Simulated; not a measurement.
# Magnetic state of KNiF3 from several starts

Does KNiF3 prefer parallel or opposed moments?

Calculated with an electronic-structure code; PBEsol with U = 6 eV on Ni d; plane-wave spin-polarised DFT, collinear, default PAW files, self-consistent single point.

### Step 1. Starting point

Symmetry: Pm-3m, No. 221, cubic system. Conventional cell: a = 4.008 Å, b = 4.008 Å, c = 4.008 Å, α = 90.00°, β = 90.00°, γ = 90.00°. K has 12 F at 2.83 Å nearest. Nearest to Ni lie 6 F at 2.00 Å. Nearest to F lie 2 Ni at 2.00 Å and 4 K at 2.83 Å. Farther neighbours and most contacts between anions are not listed.

Coordinates:

```cif
data_structure
_symmetry_space_group_name_H-M 'Pm-3m'
_symmetry_Int_Tables_number 221
_cell_length_a 4.0081
_cell_length_b 4.0081
_cell_length_c 4.0081
_cell_angle_alpha 90.000
_cell_angle_beta 90.000
_cell_angle_gamma 90.000
_cell_volume 64.39
loop_
_atom_site_label
_atom_site_type_symbol
_atom_site_symmetry_multiplicity
_atom_site_Wyckoff_symbol
_atom_site_fract_x
_atom_site_fract_y
_atom_site_fract_z
_atom_site_occupancy
K1 K 1 a 0.00000 0.00000 0.00000 1
Ni1 Ni 1 b 0.50000 0.50000 0.50000 1
F1 F 3 c 0.00000 0.50000 0.50000 1
```

### Step 2. Run 1 (ferro +)

A self-consistent run from these starting moments shows which magnetic state they lead to.

All moments start parallel, the simplest order.

Input file input.yaml:

```yaml
crystal:
  lattice:
    - [4.00807153, 0.0, 0.0]
    - [0.0, 4.00807153, 0.0]
    - [0.0, 0.0, 4.00807153]
  atoms:
    - { symbol: K, position: [0.0, 0.0, 0.0] }
    - { symbol: Ni, position: [0.5, 0.5, 0.5], spin: 2.0 }
    - { symbol: F, position: [0.0, 0.5, 0.5] }
    - { symbol: F, position: [0.5, 0.0, 0.5] }
    - { symbol: F, position: [0.5, 0.5, 0.0] }
magnetization:
  spin_polarized: true
kpoints:
  mp_grid: { grid: [8, 8, 8] }
hamiltonian:
  xc: pbesol
  hubbard:
    sites: [{ species: Ni, l: d, u_eff: 6.0 }]
    projectors: ortho-atomic
scf:
  occupations: { method: fermi_dirac, width: 0.05 }
checkpoint:
  write: ground.run
  compress: false
  write_wavefunctions: false
  write_every: 100000
```

Command:

```sh
$ dft run input.yaml --threads 4 --pin off --max-ram 15360MiB --backend cpu --events-out ev --progress --plain --runs-dir out
```

Numbers of over 12 decimals in the logs are rounded to 6 here.

Output:

```text
Engine: dft, aarch64-unknown-linux-gnu
Pseudopotentials: kind: paw
Pseudopotential: K, paw, valence charge 9, recommended cutoff 420 eV (normal), K.paw
Pseudopotential: Ni, paw, valence charge 18, recommended cutoff 420 eV (normal), Ni.paw
Pseudopotential: F, paw, valence charge 7, recommended cutoff 420 eV (normal), F.paw
Functional definition: PBEsol
  exchange = pbesol_x
  correlation = pbesol_c
Crystal: 5 atoms, lattice volume = 64.388 Å³
Basis set: ecut = 420 eV, 1237 PW (Γ)
Bands: 30, of which v1, the nominal top of the filled ones, is band 24 counted from 1 (23 counted from 0)
Symmetry: 48 space group operations
Space group: Pm-3m (ITA 221), of the structure as read, at distance tolerance 4.0e-5 Å
Magnetic group: BNS 221.92 (UNI 1594), of the structure as read, at distance tolerance 4.0e-5 Å
k-points: 35 of 512
Non-local potential: K, projectors of the file, l = 0: 3, l = 1: 2, l = 2: 2
Non-local potential: Ni, projectors of the file, l = 0: 3, l = 1: 2, l = 2: 3, l = 3: 1
Non-local potential: F, projectors of the file, l = 0: 2, l = 1: 2, l = 2: 1
PAW form: soft (Blöchl's): semilocal exchange-correlation on the pseudo side does not see the compensation charge
PAW frozen core: K, regenerated for the run's functional, and the local potential with it (the file was generated under x = pbe(κ = 0.804, μ = 0.219515), c = pbe(β = 0.066725))
PAW frozen core: Ni, regenerated for the run's functional, and the local potential with it (the file was generated under x = pbe(κ = 0.804, μ = 0.219515), c = pbe(β = 0.066725))
PAW frozen core: F, regenerated for the run's functional, and the local potential with it (the file was generated under x = pbe(κ = 0.804, μ = 0.219515), c = pbe(β = 0.066725))
PAW one-centre angular grid: K, 110 points (default); XC on 64 Gauss nodes
PAW one-centre angular grid: Ni, 590 points (default); XC on 64 Gauss nodes
PAW one-centre angular grid: F, 110 points (default); XC on 64 Gauss nodes
Initial density: superposition of atomic densities (chi_scale 0.1, normalization cell, long waves kept (reshape's long-wave potential 0.00 eV rms))
Starting moments: Σ|m| = 2 μB on 1 of 5 sites
Initial wavefunctions: pseudopotential atomic-orbital guess
Functional: x = pbesol(κ = 0.804, μ = 0.123457), c = pbesol(β = 0.046)
SCF iter   1: F=—  HF=-9741.673861 eV  |F-HF|=—  |Δ(HF+E_count)|=         —  Δρ=3.30e-1 (↑1.44e-1 ↓3.30e-1)  dr2=1.06e2  dr2_m=7.35e0  M=0.368 μB ∫|m|=0.379 μB  β_m=0.30  ethr=3.10e-3  ⟨swp⟩=6.6  Hψ=9247  notcnv=0
preconditioner: auto → Kerker (q_TF=auto, 2.598 Å⁻¹)  [metal: Δε(μ)=0.009 eV  Ē_g=15.303 eV  σ=0.050 eV  W_gap=0.05  n_scr=18 (ndim 8)  ℏωp=28.5 eV  f_vac=0.013  D(μ)=7.44/eV (n_scr^D=92)]
spin=Collinear: Kerker preconditioning applied to the charge; magnetization (m = ρ↑ − ρ↓) channel mixes plain (no charge-response kernel on spin).
SCF iter   2: F=—  HF=-9722.442022 eV  |F-HF|=—  |Δ(HF+E_count)|=    1.92e1  Δρ=5.98e-2 (↑3.76e-2 ↓5.98e-2)  dr2=4.20e0  dr2_m=3.55e-1  M=1.158 μB ∫|m|=1.162 μB  β_m=0.30  ethr=3.10e-3  ⟨swp⟩=3.7  Hψ=5838  notcnv=0  defer=70
preconditioner: auto → Resta (q_TF=auto, 2.598 Å⁻¹)  ε∞=4.7  [insulator: Δε(μ)=0.140 eV  Ē_g=14.765 eV  σ=0.050 eV  W_gap=0.56  n_scr=18 (ndim 8)  ℏωp=28.5 eV  f_vac=0.014  D(μ)=2.15/eV (n_scr^D=18)  ε∞_Penn≈4.7]
spin=Collinear: Resta preconditioning applied to the charge; magnetization (m = ρ↑ − ρ↓) channel mixes plain (no charge-response kernel on spin).
SCF iter   3: F=—  HF=-9721.802357 eV  |F-HF|=—  |Δ(HF+E_count)|=   6.40e-1  Δρ=4.59e-2 (↑2.63e-2 ↓4.59e-2)  dr2=1.09e0  dr2_m=3.51e-1  M=1.682 μB ∫|m|=1.694 μB  β_m=1.00  ethr=3.10e-3  ⟨swp⟩=2.7  Hψ=4238  notcnv=0  defer=79
SCF iter   4: F=—  HF=-9722.223210 eV  |F-HF|=—  |Δ(HF+E_count)|=   4.21e-1  Δρ=2.52e-2 (↑2.18e-2 ↓2.52e-2)  dr2=1.76e-1  dr2_m=2.61e-1  M=2.000 μB ∫|m|=2.024 μB  β_m=1.00  ethr=2.27e-3  ⟨swp⟩=3.3  Hψ=4725  notcnv=0  defer=79
SCF iter   5: F=—  HF=-9722.879341 eV  |F-HF|=—  |Δ(HF+E_count)|=   6.56e-1  Δρ=1.31e-2 (↑4.83e-3 ↓1.31e-2)  dr2=1.44e-1  dr2_m=1.61e-2  M=2.000 μB ∫|m|=2.032 μB  β_m=1.00  ethr=3.67e-4  ⟨swp⟩=3.3  Hψ=4745  notcnv=0  defer=81
SCF iter   6: F=—  HF=-9723.306081 eV  |F-HF|=—  |Δ(HF+E_count)|=   4.27e-1  Δρ=6.20e-3 (↑3.77e-3 ↓6.20e-3)  dr2=6.15e-2  dr2_m=1.75e-3  M=2.000 μB ∫|m|=2.031 μB  β_m=0.30  ethr=3.01e-4  ⟨swp⟩=2.6  Hψ=3321  notcnv=0  defer=81
Mixer restart at iter 6: flushing history
spin-set hold released at iteration 6 (site moments contracting): the magnetisation degrees of freedom join the quasi-Newton model from the next iteration; the mixer history was flushed
SCF iter   7: F=—  HF=-9723.568854 eV  |F-HF|=—  |Δ(HF+E_count)|=   2.63e-1  Δρ=5.41e-3 (↑2.15e-3 ↓5.41e-3)  dr2=3.73e-2  dr2_m=3.63e-3  M=2.000 μB ∫|m|=2.032 μB  β_m=0.65  ethr=1.28e-4  ⟨swp⟩=2.3  Hψ=3906  notcnv=0  defer=84
SCF iter   8: F=—  HF=-9723.856979 eV  |F-HF|=—  |Δ(HF+E_count)|=   2.88e-1  Δρ=2.93e-3 (↑1.64e-3 ↓2.93e-3)  dr2=9.58e-3  dr2_m=1.22e-3  M=2.000 μB ∫|m|=2.030 μB  β_m=0.64  ethr=7.78e-5  ⟨swp⟩=2.5  Hψ=4357  notcnv=0  defer=86
SCF iter   9: F=—  HF=-9723.853778 eV  |F-HF|=—  |Δ(HF+E_count)|=   3.20e-3  Δρ=1.50e-3 (↑1.50e-3 ↓7.85e-4)  dr2=1.84e-3  dr2_m=1.59e-4  M=2.000 μB ∫|m|=2.029 μB  β_m=0.69  ethr=2.00e-5  ⟨swp⟩=2.1  Hψ=4231  notcnv=0  defer=98
SCF iter  10: F=—  HF=-9723.853581 eV  |F-HF|=—  |Δ(HF+E_count)|=   1.97e-4  Δρ=6.97e-4 (↑5.21e-4 ↓6.97e-4)  dr2=7.19e-4  dr2_m=4.63e-5  M=2.000 μB ∫|m|=2.028 μB  β_m=0.70  ethr=3.82e-6  ⟨swp⟩=2.0  Hψ=3738  notcnv=0  defer=98
SCF iter  11: F=—  HF=-9723.853420 eV  |F-HF|=—  |Δ(HF+E_count)|=   1.60e-4  Δρ=2.18e-4 (↑2.18e-4 ↓1.79e-4)  dr2=1.15e-4  dr2_m=5.65e-7  M=2.000 μB ∫|m|=2.028 μB  β_m=0.78  ethr=1.50e-6  ⟨swp⟩=2.2  Hψ=2889  notcnv=0  defer=98
SCF iter  12: F=—  HF=-9723.853383 eV  |F-HF|=—  |Δ(HF+E_count)|=   3.72e-5  Δρ=3.64e-5 (↑3.20e-5 ↓3.64e-5)  dr2=5.70e-6  dr2_m=5.23e-8  M=2.000 μB ∫|m|=2.028 μB  β_m=0.89  ethr=2.40e-7  ⟨swp⟩=2.5  Hψ=3494  notcnv=0  defer=98
SCF iter  13: F=—  HF=-9723.853383 eV  |F-HF|=—  |Δ(HF+E_count)|=   5.62e-7  Δρ=1.25e-5 (↑1.25e-5 ↓1.18e-5)  dr2=3.73e-7  dr2_m=2.47e-9  M=2.000 μB ∫|m|=2.028 μB  β_m=0.94  ethr=1.19e-8  ⟨swp⟩=2.3  Hψ=3279  notcnv=0  defer=98
iter 14 met the thresholds in force, and the SCF goes on: an eigenvalue changes by 0.10 meV, over its tolerance of 0.06 meV (output.eigenvalues, Limitations)
SCF iter  14: F=-9723.853383 eV  HF=-9723.853383 eV  |F-HF|=7.33e-9  |Δ(HF+E_count)|=   2.55e-7  Δρ=2.39e-6 (↑1.31e-6 ↓2.39e-6)  dr2=5.40e-9  dr2_m=6.05e-10  M=2.000 μB ∫|m|=2.028 μB  β_m=0.97  ethr=2.08e-10  ⟨swp⟩=2.8  Hψ=4301  notcnv=0
SCF iter  15: F=-9723.853383 eV  HF=-9723.853383 eV  |F-HF|=4.77e-10  |Δ(HF+E_count)|=   1.02e-8  Δρ=3.27e-7 (↑3.27e-7 ↓3.00e-7)  dr2=1.52e-10  dr2_m=1.58e-11  M=2.000 μB ∫|m|=2.028 μB  ethr=1.12e-11  ⟨swp⟩=1.0  Hψ=5512  notcnv=0
SCF 1 converged in 15 iterations: F = -9723.853383 eV  dr2 = 1.52e-10
  greatest PAW one-centre occupation: 1.002 electrons in one spin orbital (limit 2), on the Ni atom at site 1 (counted from 0), in its partial waves of l = 1
Symmetry: 8 space group operations
k-points: 90 of 512
Initial density: read from a saved state, or passed on in memory by an earlier SCF of this step, an earlier step, the calling program or the single point that the run made first
Starting moments: Σ|m| = 2 μB on 1 of 5 sites; this step starts from the density that it was given
Initial wavefunctions: those read from a saved state, or passed on in memory by an earlier step or the calling program
iter 1 solved again at ethr=1.00e-12 eV; its pass at ethr=2.08e-6 eV (dr2=1.52e-10 eV) is discarded
SCF iter   1: F=—  HF=-9723.853383 eV  |F-HF|=—  |Δ(HF+E_count)|=         —  Δρ=3.28e-7 (↑3.28e-7 ↓3.01e-7)  dr2=1.52e-10  dr2_m=1.58e-11  M=2.000 μB ∫|m|=2.028 μB  ethr=1.00e-12  ⟨swp⟩=1.0  Hψ=27355  notcnv=0
preconditioner: auto → Resta (q_TF=auto, 2.598 Å⁻¹)  ε∞=3.9  [insulator: Δε(μ)=3.795 eV  Ē_g=17.045 eV  σ=0.050 eV  W_gap=1.00  n_scr=18 (ndim 8)  ℏωp=29.3 eV  f_vac=0.048  D(μ)=0.00/eV (n_scr^D=0)  ε∞_Penn≈3.9]
spin=Collinear: Resta preconditioning applied to the charge; magnetization (m = ρ↑ − ρ↓) channel mixes plain (no charge-response kernel on spin).
an SCF along what the orbitals of the run's state read of its open shells (or to have them read: on a GPU, or by another smearing), with 40 of the crystal's symmetry operations given up (90 k-points in place of 35), reached no lower state that the run goes on to. This is no proof of a minimum
SCF converged after 15 iterations
an eigenvalue changed by more than its tolerance at an iteration that met the thresholds in force, so the SCF went on 1 time: the last check found none over its tolerance
Magnetization: 2.0000 μB (25.0000 up, 23.0000 down)
Absolute magnetization: 2.0266 μB (∫|ρ↑−ρ↓|, with the PAW one-centre terms)
Spin contamination: 0.0014 ħ² per cell (⟨S²⟩ above its minimum at these occupations)
Per-site moments (μB) at R_I (Å): [(-0.000494023, 1.169081), (1.760432, 0.826665), (0.051069, 0.826665), (0.051069, 0.826665), (0.051069, 0.826665)]
Free energy (F): -9723.853383 eV
Harris-Foulkes:  -9723.853383 eV  (|F-HF|=4.77e-10)
Internal energy: -9723.853383 eV  (E = F + TS)
E sigma→0 (E₀):  -9723.853383 eV
Fermi energy:    6.908222 eV
--- Per-component energies (eV) ---
  E_band       = -658.788729
  E_kinetic    = 1145.861128
  E_local      = -7156.201300  (includes V_loc(G=0)·N_el)
  E_nonlocal   = 879.014084
  E_hartree    = 2910.024210
  E_xc         = -450.805681
  E_vxc        = -573.248910  (∫ρ·V_xc dr)
  E_hubbard    = 0.601738  (on-site DFT+U / exact-exchange correction)
  E_vhub       = -23.399495  (the Hubbard potential's part of the band-sum identity)
  E_paw        = -2939.198244  (= ΣΔE_a)
  E_vpaw       = -750.869042  (= ΣTr[D̂ρ^β])
  E_aug_tail   = 0.006519  (compensation charges beyond the density's cutoff)
  E_ewald      = -4113.588339
  E_core_change = 0.432502  (= ΣΔE_core)
  E_smearing   = -0.000000  (= −TS)
  E_closure    = -0.000000  (closes the sum)
  Σ components = -9723.853383   (vs F -9723.853383, Δ=0.00e0)
Occupation matrices written to <dir>
```

Run time: 6.7 s. Hardware: 4 threads of Arm Neoverse V2, shared host; peak memory 0.84 GiB.

Site moment by atom:

```
atom  site moment (μB)
  K1              0.00
 Ni2              1.76
  F3              0.05
  F4              0.05
  F5              0.05
```

The run ends ferromagnetic, with moments up to 1.76 μB.

### Step 3. Order 2, typed as antiferro q=(1/2,1/2,1/2) +−

Wavevectors q are in fractions of the reciprocal vectors of the first cell as typed.

Opposed moments come next; the k mesh has the same density, so that energies compare.

To compare like with like, the orbital state of the lowest run so far is carried over.

This order needs a doubled cell of 10 atoms.

Input file input.yaml:

```yaml
crystal:
  lattice:
    - [8.01614306, 0.0, 0.0]
    - [4.00807153, 4.00807153, 0.0]
    - [4.00807153, 0.0, 4.00807153]
  atoms:
    - { symbol: K, position: [0.0, 0.0, 0.0] }
    - { symbol: K, position: [0.5, 0.0, 0.0] }
    - { symbol: Ni, position: [0.75, 0.5, 0.5], spin: 2.0 }
    - { symbol: Ni, position: [0.25, 0.5, 0.5], spin: -2.0 }
    - { symbol: F, position: [0.5, 0.5, 0.5] }
    - { symbol: F, position: [0.0, 0.5, 0.5] }
    - { symbol: F, position: [0.0, 0.0, 0.5] }
    - { symbol: F, position: [0.5, 0.0, 0.5] }
    - { symbol: F, position: [0.0, 0.5, 0.0] }
    - { symbol: F, position: [0.5, 0.5, 0.0] }
magnetization:
  spin_polarized: true
kpoints:
  mp_grid: { grid: [4, 8, 8] }
hamiltonian:
  xc: pbesol
  hubbard:
    occupation_matrices:
      a1_more:
        matrix:
          - [0.9976, 0.0, 0.0, 0.0, 0.0]
          - [0.0, 0.998, 0.0, 0.0, 0.0]
          - [0.0, 0.0, 0.998, 0.0, 0.0]
          - [0.0, 0.0, 0.0, 0.9976, 0.0]
          - [0.0, 0.0, 0.0, 0.0, 0.998]
      a1_less:
        matrix:
          - [0.106, 0.0, 0.0, 0.0, 0.0]
          - [0.0, 0.998, 0.0, 0.0, 0.0]
          - [0.0, 0.0, 0.998, 0.0, 0.0]
          - [0.0, 0.0, 0.0, 0.106, 0.0]
          - [0.0, 0.0, 0.0, 0.0, 0.998]
    sites:
      - { site: 2, l: d, u_eff: 6.0, starting_ns: [{ spin: up, occupation_matrix: a1_more }, { spin: down, occupation_matrix: a1_less }] }
      - { site: 3, l: d, u_eff: 6.0, starting_ns: [{ spin: up, occupation_matrix: a1_less }, { spin: down, occupation_matrix: a1_more }] }
    projectors: ortho-atomic
scf:
  occupations: { method: fermi_dirac, width: 0.05 }
  lower_state_search: "off"
checkpoint:
  write: ground.run
  compress: false
  write_wavefunctions: false
  write_every: 100000
```

Output:

```text
[...]
Crystal: 10 atoms, lattice volume = 128.776 Å³
Basis set: ecut = 420 eV, 2565 PW (Γ)
Bands: 60, of which v1, the nominal top of the filled ones, is band 48 counted from 1 (47 counted from 0)
Symmetry: 48 space group operations
[...]
k-points: 19 of 256
[...]
Starting moments: Σ|m| = 4 μB on 2 of 10 sites
Starting magnetic order: antiferromagnet; a translation exchanges its spin sublattices: spin-degenerate at every k-point
[...]
SCF iter   1: F=—  HF=-19478.785016 eV  |F-HF|=—  |Δ(HF+E_count)|=         —  Δρ=2.50e-1 (↑2.50e-1 ↓2.50e-1)  dr2=2.04e2  dr2_m=1.38e1  M=0.000 μB ∫|m|=0.308 μB  β_m=0.30  ethr=3.10e-3  ⟨swp⟩=7.1  Hψ=4700  notcnv=0  defer=15
[...]
SCF iter  15: F=-19447.848761 eV  HF=-19447.848761 eV  |F-HF|=2.47e-10  |Δ(HF+E_count)|=   5.05e-9  Δρ=1.94e-7 (↑1.94e-7 ↓1.94e-7)  dr2=1.39e-10  dr2_m=1.50e-12  M=0.000 μB ∫|m|=3.804 μB  ethr=7.86e-12  ⟨swp⟩=1.2  Hψ=2866  notcnv=0
SCF 1 converged in 15 iterations: F = -19447.848761 eV  dr2 = 1.39e-10
[...]
SCF converged after 15 iterations
[...]
Magnetization: 0.0000 μB (48.0000 up, 48.0000 down)
Absolute magnetization: 3.8024 μB (∫|ρ↑−ρ↓|, with the PAW one-centre terms)
[...]
Per-site moments (μB) at R_I (Å): [(-2.3801680326572027e-16, 1.169081), (1.9812789860852582e-16, 1.169081), (1.723292, 0.826665), (-1.723292, 0.826665), (2.8608642697316207e-18, 0.826665), (1.0991618197754973e-16, 0.826665), (2.1544987640361445e-18, 0.826665), (1.431693111281617e-17, 0.826665), (-3.135014941312416e-18, 0.826665), (2.5189185403915973e-17, 0.826665)]
Free energy (F): -19447.848761 eV
[...]
Internal energy: -19447.848761 eV  (E = F + TS)
E sigma→0 (E₀):  -19447.848761 eV
Fermi energy:    6.588299 eV
[...]
--- Specified on-site occupations, and those of the state reported ---
  electrons in the specified blocks: 16.3904 specified, 16.4496 found
  site 3 (l=d) ↑: largest change of an orbital's occupation 0.0141; electrons 3.2060 specified, 3.2356 found; spectral distance 0.0200
  site 2 (l=d) ↓: largest change of an orbital's occupation 0.0141; electrons 3.2060 specified, 3.2356 found; spectral distance 0.0200
[...]
Occupation matrices written to <dir>
```

Elapsed: 4.3 s, on 4 threads; peak memory 0.69 GiB; 16 s of CPU time.

Site moment by atom:

```
atom  site moment (μB)
  K1              0.00
  K2              0.00
 Ni3              1.72
 Ni4             -1.72
  F5              0.00
  F6              0.00
  F7              0.00
  F8              0.00
  F9              0.00
 F10              0.00
```

The run ends antiferromagnetic, with moments up to 1.72 μB, 14.2 meV an atom below the first run in free energy.

### Step 4. Run 3 (antiferro q=(0,0,1/2) +−)

The density is converged from the given moments; the state reached depends on that start.

The shells start from the occupation matrices of the lowest run so far, in the hope that the orders share one orbital state.

This order needs a doubled cell of 10 atoms.

This run holds the same structure in another cell (a 8.016 → 4.008 Å, b 5.668 → 4.008 Å, c 5.668 → 8.016 Å, α 60.0 → 90.0°, β 45.0 → 90.0°, γ 45.0 → 90.0°).

Input file input.yaml:

```yaml
crystal:
  lattice:
    - [4.00807153, 0.0, 0.0]
    - [0.0, 4.00807153, 0.0]
    - [0.0, 0.0, 8.01614306]
  atoms:
    - { symbol: K, position: [0.0, 0.0, 0.0] }
    - { symbol: K, position: [0.0, 0.0, 0.5] }
    - { symbol: Ni, position: [0.5, 0.5, 0.25], spin: 2.0 }
    - { symbol: Ni, position: [0.5, 0.5, 0.75], spin: -2.0 }
    - { symbol: F, position: [0.0, 0.5, 0.25] }
    - { symbol: F, position: [0.0, 0.5, 0.75] }
    - { symbol: F, position: [0.5, 0.0, 0.25] }
    - { symbol: F, position: [0.5, 0.0, 0.75] }
    - { symbol: F, position: [0.5, 0.5, 0.0] }
    - { symbol: F, position: [0.5, 0.5, 0.5] }
magnetization:
  spin_polarized: true
kpoints:
  mp_grid: { grid: [8, 8, 4] }
hamiltonian:
  xc: pbesol
  hubbard:
    occupation_matrices:
      a1_more:
        matrix:
          - [0.9956, 0.0, 0.0, 0.0, 0.0]
          - [0.0, 0.998, 0.0, 0.0, 0.0]
          - [0.0, 0.0, 0.998, 0.0, 0.0]
          - [0.0, 0.0, 0.0, 0.9956, 0.0]
          - [0.0, 0.0, 0.0, 0.0, 0.998]
      a1_less:
        matrix:
          - [0.1201, 0.0, 0.0, 0.0, 0.0]
          - [0.0, 0.998, 0.0, 0.0, 0.0]
          - [0.0, 0.0, 0.998, 0.0, 0.0]
          - [0.0, 0.0, 0.0, 0.1201, 0.0]
          - [0.0, 0.0, 0.0, 0.0, 0.998]
    sites:
      - { site: 2, l: d, u_eff: 6.0, starting_ns: [{ spin: up, occupation_matrix: a1_more }, { spin: down, occupation_matrix: a1_less }] }
      - { site: 3, l: d, u_eff: 6.0, starting_ns: [{ spin: up, occupation_matrix: a1_less }, { spin: down, occupation_matrix: a1_more }] }
    projectors: ortho-atomic
scf:
  occupations: { method: fermi_dirac, width: 0.05 }
  lower_state_search: "off"
checkpoint:
  write: ground.run
  compress: false
  write_wavefunctions: false
  write_every: 100000
```

Output:

```text
[...]
Crystal: 10 atoms, lattice volume = 128.776 Å³
Basis set: ecut = 420 eV, 2475 PW (Γ)
Bands: 60, of which v1, the nominal top of the filled ones, is band 48 counted from 1 (47 counted from 0)
Symmetry: 16 space group operations
[...]
k-points: 45 of 256
[...]
Starting moments: Σ|m| = 4 μB on 2 of 10 sites
[...]
Free energy (F): -19447.758026 eV
[...]
Internal energy: -19447.758026 eV  (E = F + TS)
E sigma→0 (E₀):  -19447.758026 eV
Fermi energy:    6.919170 eV
[...]
--- Specified on-site occupations, and those of the state reported ---
  electrons in the specified blocks: 16.4388 specified, 16.4188 found
[...]
Occupation matrices written to <dir>
[key lines of the parts left out:]
SCF converged after 16 iterations
Magnetization: 0.0000 μB (48.0000 up, 48.0000 down)
```

Wall time 12 s (4 threads); peak memory 0.85 GiB; 46 s of CPU time.

Site moment by atom:

```
atom  site moment (μB)
  K1              0.00
  K2              0.00
 Ni3              1.75
 Ni4             -1.75
  F5              0.05
  F6             -0.05
  F7              0.05
  F8             -0.05
  F9              0.00
 F10              0.00
```

The run ends antiferromagnetic, with moments up to 1.75 μB, 5.13 meV an atom below the first run in free energy.

(Part 1 of 2 ends here.)

[Logs and program files are shortened in this print: banners, set-up blocks, solver, clock and traceback lines can be left out without a mark of their own.]

[Logs are printed without paths, hosts, clocks, repeated set-up lines and the standing remarks that a program may print on its own settings, such as how far it seeks lower states.]

[Hosts, paths, dates, database ids (printed as entryN), source tags and the programs' standing remarks are cut or masked in the printed files.]

[Where a cell is said to come from a database of computed structures, the database is the Materials Project.]
